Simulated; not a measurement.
# What Cu2Se (Fm-3m) distorts into

Aim: this structure of Cu2Se (Fm-3m) is to be tested for unstable modes, and one is followed downhill.

Calculated with an electronic-structure code; DFT PBEsol, scalar-relativistic, plane waves, PAW; PAW set soft_1.

This is a report of a sequence of runs, with most program output left out.

**1. The starting structure**

It takes space group Fm-3m (No. 225, cubic). The conventional cell has a = 5.718 Å, b = 5.718 Å, c = 5.718 Å, α = 90.00°, β = 90.00°, γ = 90.00°. Nearest to Cu lie 4 Se at 2.48 Å. Nearest to Se lie 8 Cu at 2.48 Å. Farther neighbours and most contacts between anions are not listed.

**2. The dispersion**

The cell comes from relaxations at this level that are not shown. Stability and thermal properties need the whole zone. Linear response on a 4×4×4 q mesh gives force constants as far as a supercell of that size would.

input.yaml reads:

```yaml
crystal:
  lattice:
    - [0.0, 2.8591522412, 2.8591522412]
    - [2.8591522412, 0.0, 2.8591522412]
    - [2.8591522412, 2.8591522412, 0.0]
  atoms:
    - { symbol: Cu, position: [0.75, 0.75, 0.75] }
    - { symbol: Cu, position: [0.25, 0.25, 0.25] }
    - { symbol: Se, position: [0.0, 0.0, 0.0] }
kpoints:
  mp_grid: { grid: [12, 12, 12] }
hamiltonian:
  xc: pbesol
  pseudopotentials: { kind: paw, paw: { folder: soft_1 }, xc_functional: pbe }
scf:
  occupations: { method: methfessel_paxton, width: 0.2 }
output:
  eigenvalues: true
phonons:
  method: dfpt
  qmesh: [4, 4, 4]
  temperatures: { t_max: 1000, t_step: 50 }
  qpath:
    path:
      - [[0.0, 0.0, 0.0], [0.5, 0.0, 0.5], [0.625, 0.25, 0.625]]
      - [[0.375, 0.375, 0.75], [0.0, 0.0, 0.0], [0.5, 0.5, 0.5], [0.5, 0.25, 0.75], [0.5, 0.0, 0.5]]
    npoints: 10
```

Launch:

```bash
$ dft run input.yaml --threads 4 --pin off --max-ram 10240MiB --backend cpu --events-out ev --progress --plain --runs-dir out
```

Wall time 14 min (4 threads of Arm Neoverse V1, shared host); peak memory 6 GiB.

This step gave:

| Item | Value |
| --- | --- |
| volume per atom | 15.58 Å³ |
| gap on the k-mesh | 0 eV |
| sum-rule residual before enforcement | 6.22e-5 eV/Å² |
| lowest frequency on the path | -63.99 cm⁻¹ |
| point group | m-3m |
| highest frequency on the path or at a solved wavevector | 202.1 cm⁻¹ |
| highest optical mode at the zone centre (no LO-TO term) | 106.3 cm⁻¹ |
| lowest optical zone-centre mode | 96.39 cm⁻¹ |
| lowest mode on the q mesh (acoustic modes at Γ apart) | -63.99 cm⁻¹ |

Frequencies (cm⁻¹) solved at each irreducible wavevector; negative means imaginary. Frequencies by wavevector, by row:

| q in reciprocal lattice units | star | mode 1 | mode 2 | mode 3 | mode 4 | mode 5 | mode 6 | mode 7 | mode 8 | mode 9 |
| --- | --- | --- | --- | --- | --- | --- | --- | --- | --- | --- |
| 0 0 0 | 1 | 0 | 0 | 0 | 96.4 | 96.4 | 96.4 | 106.3 | 106.3 | 106.3 |
| 0 0 0.25 | 8 | -21.6 | -21.6 | 69.1 | 100.7 | 100.7 | 103.6 | 138.2 | 138.2 | 181.2 |
| 0 0 -0.5 | 4 | -42.7 | -42.7 | 41.3 | 101.2 | 101.2 | 125.8 | 154.8 | 154.8 | 202.1 |
| 0 0.25 0.25 | 6 | -29.3 | -29.3 | 92.3 | 95.1 | 95.1 | 99.5 | 163.5 | 163.5 | 175.3 |
| 0 0.25 -0.5 | 24 | -49.3 | 6.7 | 69 | 93.2 | 99 | 118.8 | 175.8 | 183 | 198.2 |
| 0 0.25 -0.25 | 12 | -34 | 42.5 | 57.1 | 89.2 | 101.9 | 115.2 | 161.3 | 183 | 195.1 |
| 0 -0.5 -0.5 | 3 | -64 | -64 | 86.9 | 99.4 | 99.4 | 123 | 187.9 | 187.9 | 191 |
| 0.25 -0.5 -0.25 | 6 | -45.8 | 54.3 | 54.3 | 79.2 | 106.5 | 116.9 | 192.8 | 192.8 | 193.5 |

Interpolated from a 4×4×4 q mesh. Phonon branches along the path, in cm⁻¹:

| point | branch 1 | branch 2 | branch 3 | branch 4 | branch 5 | branch 6 | branch 7 | branch 8 | branch 9 |
| --- | --- | --- | --- | --- | --- | --- | --- | --- | --- |
| Γ | 0 | 0 | 0 | 96 | 96 | 96 | 106 | 106 | 106 |
| halfway | -29 | -29 | 92 | 95 | 95 | 100 | 164 | 164 | 175 |
| X | -64 | -64 | 87 | 99 | 99 | 123 | 188 | 188 | 191 |
| halfway | -62 | -52 | 83 | 96 | 100 | 121 | 186 | 192 | 192 |
| U | -56 | -20 | 71 | 92 | 101 | 119 | 182 | 193 | 198 |
| jump to K | -56 | -20 | 71 | 92 | 101 | 119 | 182 | 193 | 198 |
| halfway | -22 | 34 | 68 | 90 | 103 | 109 | 145 | 168 | 184 |
| Γ | 0 | 0 | 0 | 96 | 96 | 96 | 106 | 106 | 106 |
| halfway | -22 | -22 | 69 | 101 | 101 | 104 | 138 | 138 | 181 |
| L | -43 | -43 | 41 | 101 | 101 | 126 | 155 | 155 | 202 |
| halfway | -42 | 39 | 44 | 90 | 102 | 120 | 172 | 180 | 201 |
| W | -46 | 54 | 54 | 79 | 106 | 117 | 193 | 193 | 194 |
| halfway | -55 | -43 | 82 | 87 | 104 | 120 | 190 | 191 | 193 |
| X | -64 | -64 | 87 | 99 | 99 | 123 | 188 | 188 | 191 |

Symmetry leaves 8 wavevectors to solve. The lowest mode among them, the acoustic zeros apart, lies at q = (0, -0.5, -0.5) and is imaginary, 64.0i cm⁻¹, so the energy falls along it.

**3. The mode frozen in, largest atomic shift 0 Å**

The mode followed lies at q = (0, -0.5, -0.5) with frequency 64.0i cm⁻¹ and is 2-fold degenerate, the softest among the wavevectors solved. At small amplitude the distorted cell has space group no. 11 by a symmetry search on the positions. The undistorted cell that holds it gives the zero of energy on the same k mesh.

System of this step: Cu2Se. It takes space group Fm-3m (No. 225, cubic). Conventional cell: a = 5.718 Å, b = 5.718 Å, c = 5.718 Å, α = 90.00°, β = 90.00°, γ = 90.00°. Nearest to Cu lie 4 Se at 2.48 Å. Nearest to Se lie 8 Cu at 2.48 Å. Farther neighbours and most contacts between anions are not listed.

input.yaml, the sections that differ from step 2:

```yaml
crystal:
  lattice:
    - [0.0, -2.8591522412, -2.8591522412]
    - [0.0, 2.8591522412, -2.8591522412]
    - [5.7183044824, 0.0, 0.0]
  atoms:
    - { symbol: Cu, position: [0.0, 0.5, 0.25] }
    - { symbol: Cu, position: [0.5, 0.0, 0.75] }
    - { symbol: Cu, position: [0.0, 0.5, 0.75] }
    - { symbol: Cu, position: [0.5, 0.0, 0.25] }
    - { symbol: Se, position: [0.5, 0.5, 0.5] }
    - { symbol: Se, position: [0.0, 0.0, 0.0] }
kpoints:
  mp_grid: { grid: [10, 10, 6] }
output:
  forces: true
  stress: true
  eigenvalues: true
# hamiltonian, scf: as in step 2
# phonons: removed
```

The job ended after 9.7 s (4 threads; peak memory 0.68 GiB; 38 s of CPU time).

This step gave:

| Quantity | Value |
| --- | --- |
| pressure | -0.007233 GPa |
| energy from the undistorted cell | 0 meV/atom |

The run ends at a pressure of -0.01 GPa.

**4. The mode frozen in, largest atomic shift 0.14 Å**

The atoms are moved along the unstable eigenvector, the largest shift by 0.14 Å, with the cell fixed.

input.yaml, the sections that differ from step 3:

```yaml
crystal:
  lattice:
    - [0.0, -2.8591522412, -2.8591522412]
    - [0.0, 2.8591522412, -2.8591522412]
    - [5.7183044824, 0.0, 0.0]
  atoms:
    - { symbol: Cu, position: [0.0225786427, 0.526249154, 0.25] }
    - { symbol: Cu, position: [0.4774213573, -0.026249154, 0.75] }
    - { symbol: Cu, position: [0.0225786427, 0.526249154, 0.75] }
    - { symbol: Cu, position: [0.4774213573, -0.026249154, 0.25] }
    - { symbol: Se, position: [0.519726528, 0.4770666165, 0.5] }
    - { symbol: Se, position: [-0.019726528, 0.0229333835, 0.0] }
# kpoints, hamiltonian, scf, output: as in step 3
```

It took 25 s on 4 threads; peak memory 1.1 GiB.

Numbers from this step:

- pressure: -0.01310 GPa
- gap on the k-mesh: 0.02146 eV
- energy from the undistorted cell: -6.587 meV/atom

The energy, extrapolated to zero smearing, is -6.59 meV/atom against the undistorted cell.

The run ends at a pressure of -0.01 GPa, with forces up to 0.12 eV/Å.

**5. Energy along the mode, all amplitudes (two of the runs are shown above)**

An imaginary frequency means negative curvature, so the energy should fall and then rise again as anharmonic terms take over.

This step gave:

- depth at the lowest point sampled: 6.587 meV/atom
- largest atomic shift at that point: 0.14 Å

Energy from the parent against largest atomic shift:

| largest atomic shift (Å) | energy from the parent (meV/atom) |
| --- | --- |
| 0.000 | 0 |
| 0.040 | -0.748 |
| 0.080 | -2.77 |
| 0.140 | -6.59 |
| 0.220 | -5.20 |
| 0.320 | 37.1 |

Displacement at unit largest shift by atom:

| atom | x (Å) | y (Å) | z (Å) | size |
| --- | --- | --- | --- | --- |
| Cu1 | 0.000 | 0.075 | -0.997 | 1.000 |
| Cu2 | 0.000 | -0.075 | 0.997 | 1.000 |
| Cu3 | 0.000 | 0.075 | -0.997 | 1.000 |
| Cu4 | 0.000 | -0.075 | 0.997 | 1.000 |
| Se5 | 0.000 | -0.871 | 0.065 | 0.873 |
| Se6 | 0.000 | 0.871 | -0.065 | 0.873 |

The lowest of the steps tried is at 0.14 Å, 6.59 meV/atom below the parent; the bottom of the well need not coincide with a step.

**6. Relaxation from the frozen mode**

Starting from the lowest point found, all atoms and the cell are let go, so that strain and other modes of the same symmetry can join in.

input.yaml, as its differences from that of step 4:

```diff
@@ -23 +23,6 @@
   eigenvalues: true
+relax:
+  adjacent_minimum: "off"
+  f_tol: 0.002
+  max_steps: 120
+  cell: { stress_tol: 0.03 }
```

Run time: 6.7 min. Hardware: 4 threads; peak memory 1.1 GiB; 26 min of CPU time.

Step by step:

| step | energy less that of the first step (eV) | largest force component (eV/Å) | pressure (GPa) | volume (Å³) |
| --- | --- | --- | --- | --- |
| 1 | 0.0000 | 0.1185 | -0.01 | 93.49 |
| 2 | -0.0231 | 0.1087 | -0.03 | 93.36 |
| 3 | -0.0506 | 0.1010 | -0.04 | 93.18 |
| 4 | -0.0802 | 0.1217 | -0.03 | 92.94 |
| 5 | -0.1381 | 0.2151 | 0.45 | 91.54 |
| 6 | -0.0747 | 0.1330 | -0.96 | 92.57 |
| 7 | -0.1591 | 0.0846 | -0.32 | 92.40 |
| 8 | -0.1856 | 0.1194 | 0.53 | 92.14 |
| 9 | -0.2085 | 0.1049 | 0.03 | 92.73 |
| 10 | -0.2183 | 0.0047 | -0.05 | 92.62 |
| 11 | -0.2185 | 0.0114 | 0.09 | 92.49 |
| 12 | -0.2185 | 0.0004 | 0.00 | 92.56 |
| 13* | -0.2179 | 0.0003 | -0.03 | 92.56 |
| 14 | -0.2179 | 0.0004 | 0.01 | 92.52 |
| 15* | -0.2179 | 0.0004 | 0.01 | 92.52 |

Relaxation steps marked * repeat the geometry before them on a plane-wave basis chosen anew for their cell, so energy and pressure can jump there. Relaxation step 6 was tried and not accepted.

The run keeps the 4 symmetry operations that it works with, so distortions that break them were not tested.

| cell as run | before | after | change |
| --- | --- | --- | --- |
| a (Å) | 4.043 | 4.154 | +2.7 % |
| b (Å) | 4.043 | 4.306 | +6.5 % |
| c (Å) | 5.718 | 5.172 | -9.5 % |
| volume (Å³/atom) | 15.58 | 15.42 | -1.0 % |

The atoms that moved most (Å, as changes of fractional coordinates times the final cell):

| atom | dx | dy | dz | length |
| --- | --- | --- | --- | --- |
| Cu1 | 0.029 | 0.252 | -0.120 | 0.281 |
| Cu4 | -0.029 | -0.252 | 0.120 | 0.281 |
| Cu2 | 0.029 | -0.252 | 0.120 | 0.281 |
| Cu3 | -0.029 | 0.252 | -0.120 | 0.281 |
| Se6 | 0.000 | 0.092 | -0.207 | 0.227 |
| Se5 | 0.000 | -0.092 | 0.207 | 0.227 |

This step gave:

```yaml
pressure: 0.006990 GPa
volume_per_atom: 15.42 Å³
gap_on_the_k_mesh: 0 eV
```

The distorted start has space group P2_1/m; the relaxation ends in Pmmn.

**7. The new phase in its own primitive cell**

The relaxed structure is symmetrised, reduced to its primitive cell and relaxed tightly, as its phonons need.

input.yaml, the sections that differ from step 6:

```yaml
crystal:
  lattice:
    - [4.1537224153, 0.0, 0.0]
    - [0.0, 5.1724580637, 0.0]
    - [0.0, 0.0, 4.3061165039]
  atoms:
    - { symbol: Cu, position: [0.5, 0.2556187516, 0.1626435265] }
    - { symbol: Cu, position: [0.0, 0.7556187516, 0.8373564735] }
    - { symbol: Cu, position: [0.5, 0.7443812484, 0.1626435265] }
    - { symbol: Cu, position: [0.0, 0.2443812484, 0.8373564735] }
    - { symbol: Se, position: [0.0, 0.5, 0.3220146505] }
    - { symbol: Se, position: [0.5, 0.0, 0.6779853495] }
kpoints:
  mp_grid: { grid: [8, 8, 8] }
relax:
  adjacent_minimum: "off"
  f_tol: 0.001
  max_steps: 60
  cell: { stress_tol: 0.01 }
# hamiltonian, scf, output: as in step 6
```

Elapsed: 57 s, on 4 threads; peak memory 0.84 GiB; 3.7 min of CPU time.

Little changed from the start: no atom moved by 0.005 Å and no cell edge by 0.1 %.

This step gave:

```
pressure : -7.20e-4 GPa
```

The largest force component left is 0.19 meV/Å and the pressure is -0.001 GPa, within the tolerances set. The cell now holds 15.42 Å³/atom.

**8. Modes of the new phase, k-mesh 8×8×8**

A relaxed structure may still be a saddle point, so its zone-centre modes are computed. No field response is asked, since the mesh shows no gap.

input.yaml, the sections that differ from step 7:

```yaml
crystal:
  lattice:
    - [4.1544801469, 0.0, 0.0]
    - [0.0, 5.1712112407, 0.0]
    - [0.0, 0.0, 4.3068432826]
  atoms:
    - { symbol: Cu, position: [0.5, 0.2556049218, 0.1626235139] }
    - { symbol: Cu, position: [0.0, 0.7556049218, 0.8373764861] }
    - { symbol: Cu, position: [0.5, 0.7443950782, 0.1626235139] }
    - { symbol: Cu, position: [0.0, 0.2443950782, 0.8373764861] }
    - { symbol: Se, position: [0.0, 0.5, 0.322081669] }
    - { symbol: Se, position: [0.5, 0.0, 0.677918331] }
output:
  eigenvalues: true
phonons:
  method: dfpt
# kpoints, hamiltonian, scf: as in step 7
# relax: removed
```

Wall time 5.1 min (4 threads); peak memory 3 GiB.

This step gave:

| Property | Result |
| --- | --- |
| sum-rule residual before enforcement | 5.68e-5 eV/Å² |
| point group | mmm |
| highest optical mode at the zone centre (no LO-TO term) | 205.2 cm⁻¹ |
| lowest optical zone-centre mode | 41.35 cm⁻¹ |

Patterns of degenerate modes are one choice out of their space. Modes at Γ, with each element's share of the kinetic energy:

| mode | frequency (cm⁻¹) | symmetry | Cu % | Se % |
| --- | --- | --- | --- | --- |
| 1 | 0.0 | acoustic | 62 | 38 |
| 2 | 0.0 | acoustic | 62 | 38 |
| 3 | 0.0 | acoustic | 62 | 38 |
| 4 | 41.4 | B3g | 100 | 0 |
| 5 | 41.6 | B2u | 70 | 30 |
| 6 | 55.1 | Au | 100 | 0 |
| 7 | 89.9 | B3u | 38 | 62 |
| 8 | 93.7 | B2g | 33 | 67 |
| 9 | 105.2 | Ag | 78 | 22 |
| 10 | 123.6 | B2u | 68 | 32 |
| 11 | 130.4 | B1u | 58 | 42 |
| 12 | 139.7 | B3g | 100 | 0 |
| 13 | 160.9 | B3g | 0 | 100 |
| 14 | 171.5 | Ag | 89 | 11 |
| 15 | 175.1 | B1g | 100 | 0 |
| 16 | 191.1 | Ag | 33 | 67 |
| 17 | 200.0 | B1u | 80 | 20 |
| 18 | 205.2 | B2g | 67 | 33 |

Displacements in mode 4 (41.4 cm⁻¹), the largest set to 1:
```
Cu1  0.00  1.00 -0.18
Cu2  0.00 -1.00 -0.18
Cu3  0.00  1.00  0.18
Cu4  0.00 -1.00  0.18
Se5  0.00 -0.05  0.00
Se6  0.00  0.05  0.00
```

Displacements in mode 10 (123.6 cm⁻¹), the largest set to 1:
```
Cu1  0.00 -0.62 -0.98
Cu2  0.00 -0.62  0.98
Cu3  0.00 -0.62  0.98
Cu4  0.00 -0.62 -0.98
Se5  0.00  1.00  0.00
Se6  0.00  1.00  0.00
```

Before it was imposed, the acoustic sum rule was missed by 5.7e-5 eV/Å². Small misses are needed for a sound result but don't prove that mesh and cutoff are converged. The lowest optical mode is real, 41.4 cm⁻¹.

**9. Results**

```yaml
unstable_mode_of_the_parent: q = (0, -0.5, -0.5), 64i cm⁻¹
depth_at_the_lowest_point_sampled: 6.59 meV/atom
largest_atomic_shift_at_that_point: 0.14 Å
space_group_reached_within_0p01_a: Pmmn
energy_gained_over_the_parent_first_relaxation_on_the_mesh_of_the_frozen_mode: 42.8 meV/atom
volume_per_atom_phase_reached: 15.4 Å³
lowest_optical_zone_centre_mode_phase_reached: 41.4 cm⁻¹
highest_optical_mode_at_the_zone_centre_no_lo_to_term_phase_reached: 205 cm⁻¹
```

In words: Along this mode the structure falls into Pmmn, 42.8 meV/atom below the parent. At the parent's cell the well is 6.587 meV/atom deep on the steps tried, with its lowest point at a shift of 0.14 Å. Relaxing atoms and cell changes the gain by +36.23 meV/atom against the lowest step (energies at zero smearing). Most of the total comes from this relaxation. The new phase has no imaginary mode at the zone centre of its cell; other wavevectors were not checked. Of the 3 patterns followed to their end from this parent, this one reaches the lowest energy. Each path keeps the symmetry of its pattern, so a lower phase may lie along a pattern not tried. With no gap, or one that is small against the smearing, the frequencies hang on the k mesh and the smearing, most of all near Kohn anomalies. The PAW files were made for PBE and serve the other functionals too.

[Logs are printed without paths, hosts, clocks, repeated set-up lines and the standing remarks that a program may print on its own settings, such as how far it seeks lower states.]

[Hosts, paths, dates, database ids (printed as entryN), source tags and the programs' standing remarks are cut or masked in the printed files.]
